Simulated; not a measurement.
# LiF (Griceite, Fm-3m): modes against uniaxial strain along [110], part 2 of 3

Wanted: the shifts of the zone-centre modes of LiF (Griceite, Fm-3m) with strain.

DFT LDA, scalar-relativistic, plane waves, PAW; PAW set soft_1.

So far. Step 4 (Tight relaxation): The forces vanish by symmetry and the pressure is -0.004 GPa, within the tolerances set. The cell now holds 7.46 Å³/atom.

## Step 5: Modes at rest

The modes at rest are the reference of the series, and the response to a field gives the dielectric tensor and the Born charges.

input.yaml reads:

```yaml
crystal:
  lattice:
    - [0.0, 1.9536259226, 1.9536259226]
    - [1.9536259226, 0.0, 1.9536259226]
    - [1.9536259226, 1.9536259226, 0.0]
  atoms:
    - { symbol: Li, position: [0.0, 0.0, 0.0] }
    - { symbol: F, position: [0.5, 0.5, 0.5] }
kpoints:
  mp_grid: { grid: [12, 12, 12] }
hamiltonian:
  xc: lda
  pseudopotentials: { kind: paw, paw: { folder: soft_1 }, xc_functional: pbe }
scf:
  occupations: { method: fixed }
output:
  eigenvalues: true
phonons:
  method: dfpt
  dielectric: true
  rigid_motions: translations
```

Run with:

```console
$ dft run input.yaml --threads 4 --pin off --max-ram 10240MiB --backend cpu --events-out ev --progress --plain --runs-dir out
```

Numbers of over 12 decimals in the logs are rounded to 6 here.

The program printed:

```text
[...]
Crystal: 2 atoms, lattice volume = 14.913 Å³
Basis set: ecut = 420 eV, 283 PW (Γ), exchange–correlation on 40×40×40 points (8 copies of the dense FFT grid, shifted against one another)
Bands: 9, of which v1, the nominal top of the filled ones, is band 5 counted from 1 (4 counted from 0)
Symmetry: 48 space group operations
k-points: 163 of 1728 (irreducible under 8 space group operations, time reversal used)
[...]
SCF iter   1: F=—  HF=-998.681856 eV  |F-HF|=—  |Δ(HF+E_count)|=         —  Δρ=6.36e-2  dr2=3.29e-1  ethr=3.10e-3  ⟨swp⟩=3.9  Hψ=7991  notcnv=0  defer=308
[...]
SCF iter   7: F=-998.702734 eV  HF=-998.702734 eV  |F-HF|=4.75e-11  |Δ(HF+E_count)|=  8.64e-10  Δρ=8.02e-7  dr2=7.51e-11  ethr=1.00e-12  ⟨swp⟩=4.5  Hψ=8067  notcnv=0
SCF 1 converged in 7 iterations: F = -998.702734 eV  dr2 = 7.51e-11
[...]
NSCF: frozen V_eff on 1 k-points
DFPT response loops at Γ: preconditioner auto → none (the input reference at scf.mixing.eps_inf says where Resta's filter doesn't serve); β = 0.50; Broyden in place of MSR1
SCF converged after 7 iterations
Free energy (F): -998.702734 eV
[...]
Internal energy: -998.702734 eV  (E = F + TS)
E sigma→0 (E₀):  -998.702734 eV
Fermi energy:    1.321645 eV
[...]
--- Band table (eV; the first three rows and the last of 163) ---
[...]
--- Phonons (Γ-DFPT): 2 representative perturbations + reference, on 163 of 1728 k-points (Σ response iterations 7) ---
  k mesh reduced under 8 symmetry operations, with k and −k counted as one. Each operation leaves every solved perturbation unchanged. A smaller set is not considered because the run solves the response to a homogeneous field
  ASR residual: 1.034e-4 → 0.000e0 eV/Å²; symmetrization residual: 2.615e-7 eV/Å²
  ASR residual per site (eV/Å²): 1.03e-4 1.26e-5
  Γ frequencies (cm⁻¹): 0.00 0.00 0.00 339.07 339.07 339.07
  ε∞ (high-frequency dielectric tensor):
        2.118122    -0.000000    -0.000000
       -0.000000     2.118122    -0.000000
        0.000000     0.000000     2.118122
  ε⁰ (static dielectric tensor: ions relaxed, cell fixed):
        8.226631     0.000000    -0.000000
        0.000000     8.226631    -0.000000
       -0.000000     0.000000     8.226631
  ε⁰ − ε∞ (ionic part):
        6.108509     0.000000    -0.000000
        0.000000     6.108509     0.000000
       -0.000000     0.000000     6.108509
  softest optical mode at Γ: 339.07 cm⁻¹; the repairs (sum rule, projections) moved no ω² at Γ by more than (2.03 cm⁻¹)²
  Born effective charges Z* (e; rows j = field, columns β = displacement):
    site 0:
         1.04014    0.00000    0.00000
        -0.00000    1.04014    0.00000
         0.00000    0.00000    1.04014
    site 1:
        -1.04014   -0.00000    0.00000
         0.00000   -1.04014   -0.00000
         0.00000   -0.00000   -1.04014
  Z* charge neutrality: 1.930e-6 e pre-enforcement
  k-mesh period / interband length: 33.2 Å / 0.79 Å = 42.03 at k = (0.0000, 0.0000, -0.5000), direct gap 11.140 eV — 14 or more, which is no proof of convergence
  optical modes at Γ without the LO–TO term, one row a degenerate level:
      ω (cm⁻¹)  modes    IR ((D/Å)²/amu)
        339.07      3            14.7310
  optical modes at Γ + LO–TO along q̂ = [1.0000, 0.0000, 0.0000]:
      ω (cm⁻¹)  modes    IR ((D/Å)²/amu)
        339.07      2             9.8207
        668.23      1             4.9103
  optical modes at Γ + LO–TO along q̂ = [0.0000, 1.0000, 0.0000]:
      ω (cm⁻¹)  modes    IR ((D/Å)²/amu)
        339.07      2             9.8207
        668.23      1             4.9103
  optical modes at Γ + LO–TO along q̂ = [0.0000, 0.0000, 1.0000]:
      ω (cm⁻¹)  modes    IR ((D/Å)²/amu)
        339.07      2             9.8207
        668.23      1             4.9103
```

The job ended after 4 s (4 threads of Arm Neoverse V1, shared host; peak memory 0.33 GiB).

In the SCF lines HF is the Harris–Foulkes energy and dr2 the Hartree energy of the density residual, in eV; the loop may stop once dr2 is under the threshold and the program's other checks hold. Hψ counts applications of the Hamiltonian.

This step gave:

- sum-rule residual before enforcement: 1.03e-4 eV/Å²
- miss of the charge sum rule: 1.93e-6 e
- point group: m-3m
- highest optical mode at the zone centre (no LO-TO term): 339.1 cm⁻¹
- lowest optical zone-centre mode: 339.1 cm⁻¹
- mean high-frequency dielectric constant: 2.118
- largest Born charge (third of the trace): 1.040 e
- mean static dielectric constant: 8.227
- top of the zone-centre spectrum with the field: 668.2 cm⁻¹

Without the LO-TO term. Patterns of degenerate modes are one choice out of their space. The modes at Γ (shares of kinetic energy by element, %):

```
mode  frequency (cm⁻¹)  symmetry  Li %  F %
   1               0.0  acoustic    27   73
   2               0.0  acoustic    27   73
   3               0.0  acoustic    27   73
   4             339.1       T1u    73   27
   5             339.1       T1u    73   27
   6             339.1       T1u    73   27
```

Displacements in mode 4 (339.1 cm⁻¹), the largest set to 1:
```
Li1  0.00  0.00  1.00
F2   0.00  0.00 -0.37
```

Optical modes at the zone centre, without and with the macroscopic field of the longitudinal modes; each column is sorted by frequency, so a row need not hold one and the same mode. Modes with and without the field, by row:

```
rank among optical modes  no field (cm⁻¹)  q along (1, 0, 0) (cm⁻¹)
                       1            339.1                     339.1
                       2            339.1                     339.1
                       3            339.1                     668.2
```

Born charge (rows field, columns displacement) (e), principal values of the symmetric part by kind of site:

```
atom  atoms with these values    low  middle   high   mean
 Li1                        1   1.04    1.04   1.04   1.04
  F2                        1  -1.04   -1.04  -1.04  -1.04
```

In full for F2:

```
-1.04  0.00  0.00
 0.00 -1.04  0.00
 0.00  0.00 -1.04
```

High-frequency dielectric tensor:

```
2.12 0.00 0.00
0.00 2.12 0.00
0.00 0.00 2.12
```

Static dielectric tensor (ions relaxed, fixed cell):

```
8.23 0.00 0.00
0.00 8.23 0.00
0.00 0.00 8.23
```

Transverse modes. Infrared lines, with heights relative to the strongest:

```
position (cm⁻¹)  label  relative intensity
            339    T1u                 100
```

Before it was imposed, the acoustic sum rule was missed by 1.0e-4 eV/Å² and the charge sum rule by 1.9e-6 e. Small misses are needed for a sound result but don't prove that mesh and cutoff are converged. The lowest optical mode is real, 339 cm⁻¹.

## Step 6: Relaxation of a member: uniaxial strain of +4 % along [110]

The cell takes a uniaxial strain of +4 % along [110]. The strained length and the angles are held, while the rest of the cell and the atoms relax.

input.yaml, the sections that differ from step 5:

```yaml
crystal:
  lattice:
    - [0.0420495164, 1.989721443, 1.9367706399]
    - [1.989721443, 0.0420495164, 1.9367706399]
    - [2.0317709594, 2.0317709594, 0.0]
  atoms:
    - { symbol: Li, position: [0.0, 0.0, 0.0] }
    - { symbol: F, position: [0.5, 0.5, 0.5] }
  conventional_axes: [[0, 0, 1], [1, -1, 0], [1, 1, -1]]
output:
  forces: true
  stress: true
  eigenvalues: true
relax:
  adjacent_minimum: "off"
  f_tol: 0.001
  max_steps: 60
  cell: { stress_tol: 0.01, fix: [a, angles] }
# kpoints, hamiltonian, scf: as in step 5
# phonons: removed
```

The program printed:

```text
[...]
Crystal: 2 atoms, lattice volume = 15.328 Å³
Basis set: ecut = 420 eV, 303 PW (Γ)
Bands: 9, of which v1, the nominal top of the filled ones, is band 5 counted from 1 (4 counted from 0)
Symmetry: 8 space group operations
[...]
k-points: 280 of 1728
[...]
P = ⅓ Tr σ = -1.8068 GPa (-18.068 kbar)
--- Band table (eV; the first three rows and the last of 280) ---
[...]
--- Relaxed structure (5 steps of the walk, 5 accepted, 2 SCFs on fresh bases) ---
[...]
cell:  # Å, volume = 15.2721 Å³
    - [0.042753, 1.989018, 1.931039]
    - [1.989018, 0.042753, 1.931039]
    - [2.0317709594, 2.0317709594, 0.0]
  atoms:
    - { symbol: Li, position: [0, 0, 0] }
    - { symbol: F, position: [0.5, 0.5, 0.5] }
[key lines of the parts left out:]
SCF converged after 5 iterations
Free energy (F): -998.692314 eV
Fermi energy:    1.259246 eV
```

Elapsed: 5.8 s, on 4 threads; peak memory 0.32 GiB.

Relaxation path:

```
step  energy less that of the first step (eV)  largest force component (eV/Å)  pressure (GPa)  volume (Å³)
   1                                   0.0000                          0.0000           -2.12        15.33
   2                                  -0.0001                          0.0000           -2.02        15.31
   3                                  -0.0003                          0.0000           -1.81        15.28
   4                                  -0.0003                          0.0000           -1.80        15.28
  5*                                  -0.0001                          0.0000           -1.83        15.28
   6                                  -0.0001                          0.0000           -1.81        15.27
  7*                                  -0.0001                          0.0000           -1.81        15.27
```

Relaxation steps marked * repeat the geometry before them on a plane-wave basis chosen anew for their cell, so energy and pressure can jump there.

The run keeps the 8 symmetry operations that it works with, so distortions that break them were not tested.

```
conventional cell, symmetrised  before  after  change
                         a (Å)   2.754  2.752  -0.1 %
                         b (Å)   2.873  2.873  -0.0 %
                         c (Å)   3.874  3.862  -0.3 %
              volume (Å³/atom)    7.66   7.64  -0.4 %
```

The relaxed structure:

```
Li F
1.0
     0.04275    1.98902    1.93104
     1.98902    0.04275    1.93104
     2.03177    2.03177    0.00000
Li F
1 1
Cartesian
  0.0000 0.0000 0.0000
  2.0318 2.0318 1.9310
```

This step gave:

| Property | Result |
| --- | --- |
| pressure | -1.807 GPa |
| gap on the k-mesh | 9.314 eV |
| volume per atom | 7.636 Å³ |

The forces vanish by symmetry.

The cell shrank by 0.4 % in volume.

## Step 7: Zone-centre modes of the member: uniaxial strain of +4 % along [110]

The zone-centre modes follow for uniaxial strain of +4 % along [110].

input.yaml, the sections that differ from step 6:

```yaml
crystal:
  lattice:
    - [0.0427530386, 1.9890179208, 1.9310394697]
    - [1.9890179208, 0.0427530386, 1.9310394697]
    - [2.0317709594, 2.0317709594, 0.0]
  atoms:
    - { symbol: Li, position: [0.0, 0.0, 0.0] }
    - { symbol: F, position: [0.5, 0.5, 0.5] }
output:
  eigenvalues: true
phonons:
  method: dfpt
# kpoints, hamiltonian, scf: as in step 6
# relax: removed
```

The program printed:

```text
zone centre: on kpoints.mp_grid the ground state, and the responses unless they are solved on pairs of k-points, stand on 476 of the mesh's 1728 k-points, reduced under 4 symmetry operations, with k and −k counted as one. Each operation leaves every solved displacement unchanged or reverses it
[...]
Crystal: 2 atoms, lattice volume = 15.272 Å³
Basis set: ecut = 420 eV, 303 PW (Γ), exchange–correlation on 40×40×40 points (8 copies of the dense FFT grid, shifted against one another)
Bands: 9, of which v1, the nominal top of the filled ones, is band 5 counted from 1 (4 counted from 0)
Symmetry: 8 space group operations
k-points: 476 of 1728 (irreducible under 4 space group operations)
[...]
SCF iter   1: F=—  HF=-998.673758 eV  |F-HF|=—  |Δ(HF+E_count)|=         —  Δρ=6.36e-2  dr2=3.41e-1  ethr=3.10e-3  ⟨swp⟩=4.0  Hψ=23405  notcnv=0  defer=908
[...]
SCF iter   7: F=-998.692315 eV  HF=-998.692315 eV  |F-HF|=4.75e-11  |Δ(HF+E_count)|=  7.84e-10  Δρ=8.26e-7  dr2=8.15e-11  ethr=1.00e-12  ⟨swp⟩=4.7  Hψ=23366  notcnv=0
SCF 1 converged in 7 iterations: F = -998.692315 eV  dr2 = 8.15e-11
[...]
SCF converged after 7 iterations
Free energy (F): -998.692315 eV
[...]
Internal energy: -998.692315 eV  (E = F + TS)
E sigma→0 (E₀):  -998.692315 eV
Fermi energy:    1.259234 eV
[...]
--- Band table (eV; the first three rows and the last of 476) ---
[...]
ASR residual: 1.038e-4 → 0.000e0 eV/Å²; symmetrization residual: 2.415e-7 eV/Å²
  ASR residual per site (eV/Å²): 1.04e-4 4.59e-5
  Γ frequencies (cm⁻¹): 0.00 0.00 0.00 281.83 283.37 382.24
  non-analytic LO–TO correction: not included (Born effective charges unavailable; polar crystals: no LO–TO splitting at Γ)
```

Wall time 6.5 s (4 threads); peak memory 0.43 GiB.

This step gave:

| Quantity | Value |
| --- | --- |
| sum-rule residual before enforcement | 1.04e-4 eV/Å² |
| point group | mmm |
| highest optical mode at the zone centre (no LO-TO term) | 382.2 cm⁻¹ |
| lowest optical zone-centre mode | 281.8 cm⁻¹ |

Without the LO-TO term. Patterns of degenerate modes are one choice out of their space. The modes at Γ (shares of kinetic energy by element, %):

```
mode  frequency (cm⁻¹)  symmetry  Li %  F %
   1               0.0  acoustic    27   73
   2               0.0  acoustic    27   73
   3               0.0  acoustic    27   73
   4             281.8       B2u    73   27
   5             283.4       B3u    73   27
   6             382.2       B1u    73   27
```

Displacements in mode 4 (281.8 cm⁻¹), the largest set to 1:
```
Li1  1.00  1.00  0.00
F2  -0.37 -0.37  0.00
```

Displacements in mode 6 (382.2 cm⁻¹), the largest set to 1:
```
Li1  0.00  0.00  1.00
F2   0.00  0.00 -0.37
```

Without the LO-TO term the lowest optical mode is real, 282 cm⁻¹, and the highest lies at 382.2 cm⁻¹.

Between step 5 and this run (strain 4 %) the value for the highest optical mode at the zone centre (no LO-TO term) moves from 339 cm⁻¹ to 382 cm⁻¹ (+13 %).

## Step 8: A member of the series: uniaxial strain of -4 % along [110]

The cell takes a uniaxial strain of -4 % along [110]. The strained length and the angles are held, while the rest of the cell and the atoms relax.

input.yaml, the sections that differ from step 7:

```yaml
crystal:
  lattice:
    - [-0.0434161384, 1.9188970241, 1.9694039013]
    - [1.9188970241, -0.0434161384, 1.9694039013]
    - [1.8754808857, 1.8754808857, 0.0]
  atoms:
    - { symbol: Li, position: [0.0, 0.0, 0.0] }
    - { symbol: F, position: [0.5, 0.5, 0.5] }
  conventional_axes: [[0, 0, 1], [1, -1, 0], [1, 1, -1]]
output:
  forces: true
  stress: true
  eigenvalues: true
relax:
  adjacent_minimum: "off"
  f_tol: 0.001
  max_steps: 60
  cell: { stress_tol: 0.01, fix: [a, angles] }
# kpoints, hamiltonian, scf: as in step 7
# phonons: removed
```

The program printed:

```text
[...]
Crystal: 2 atoms, lattice volume = 14.496 Å³
Basis set: ecut = 420 eV, 283 PW (Γ)
Bands: 9, of which v1, the nominal top of the filled ones, is band 5 counted from 1 (4 counted from 0)
Symmetry: 8 space group operations
[...]
k-points: 280 of 1728
[...]
P = ⅓ Tr σ = 2.3718 GPa (23.718 kbar)
--- Band table (eV; the first three rows and the last of 280) ---
[...]
--- Relaxed structure (5 steps of the walk, 5 accepted, 2 SCFs on fresh bases) ---
[...]
cell:  # Å, volume = 14.5587 Å³
    - [-0.045170, 1.920651, 1.974399]
    - [1.920651, -0.045170, 1.974399]
    - [1.8754808857, 1.8754808857, 0.0]
  atoms:
    - { symbol: Li, position: [0, 0, 0] }
    - { symbol: F, position: [0.5, 0.5, 0.500000] }
[key lines of the parts left out:]
SCF converged after 6 iterations
Free energy (F): -998.689953 eV
Fermi energy:    1.686157 eV
```

Elapsed: 5.3 s, on 4 threads; peak memory 0.32 GiB.

Step by step:

```
step  energy less that of the first step (eV)  largest force component (eV/Å)  pressure (GPa)  volume (Å³)
   1                                   0.0000                          0.0000            2.77        14.50
   2                                   0.0000                          0.0000            2.64        14.51
   3                                   0.0002                          0.0000            2.38        14.55
   4                                   0.0002                          0.0000            2.36        14.55
  5*                                  -0.0001                          0.0000            2.40        14.55
   6                                  -0.0001                          0.0000            2.37        14.56
  7*                                  -0.0001                          0.0000            2.37        14.56
```

Relaxation steps marked * repeat the geometry before them on a plane-wave basis chosen anew for their cell, so energy and pressure can jump there.

The run keeps the 8 symmetry operations that it works with, so distortions that break them were not tested.

```
conventional cell, symmetrised  before  after  change
                         a (Å)   2.652  2.652  +0.0 %
                         b (Å)   2.775  2.780  +0.2 %
                         c (Å)   3.939  3.949  +0.3 %
              volume (Å³/atom)    7.25   7.28  +0.4 %
```

Final coordinates:

```cif
data_structure
_symmetry_space_group_name_H-M 'P 1'
_symmetry_Int_Tables_number 1
_cell_length_a 2.7548
_cell_length_b 2.7548
_cell_length_c 2.6523
_cell_angle_alpha 61.224
_cell_angle_beta 61.224
_cell_angle_gamma 60.607
_cell_volume 14.56
loop_
_atom_site_label
_atom_site_type_symbol
_atom_site_fract_x
_atom_site_fract_y
_atom_site_fract_z
_atom_site_occupancy
Li1 Li 0.00000 0.00000 0.00000 1
F2 F 0.50000 0.50000 0.50000 1
```

Numbers from this step:

- pressure: 2.372 GPa
- gap on the k-mesh: 9.798 eV
- volume per atom: 7.279 Å³

The forces vanish by symmetry.

The cell grew by 0.4 % in volume.

(Part 2 of 3 ends here.)

[Logs are printed without paths, hosts, clocks, repeated set-up lines and the standing remarks that a program may print on its own settings, such as how far it seeks lower states.]

[Hosts, paths, dates, database ids (printed as entryN), source tags and the programs' standing remarks are cut or masked in the printed files.]
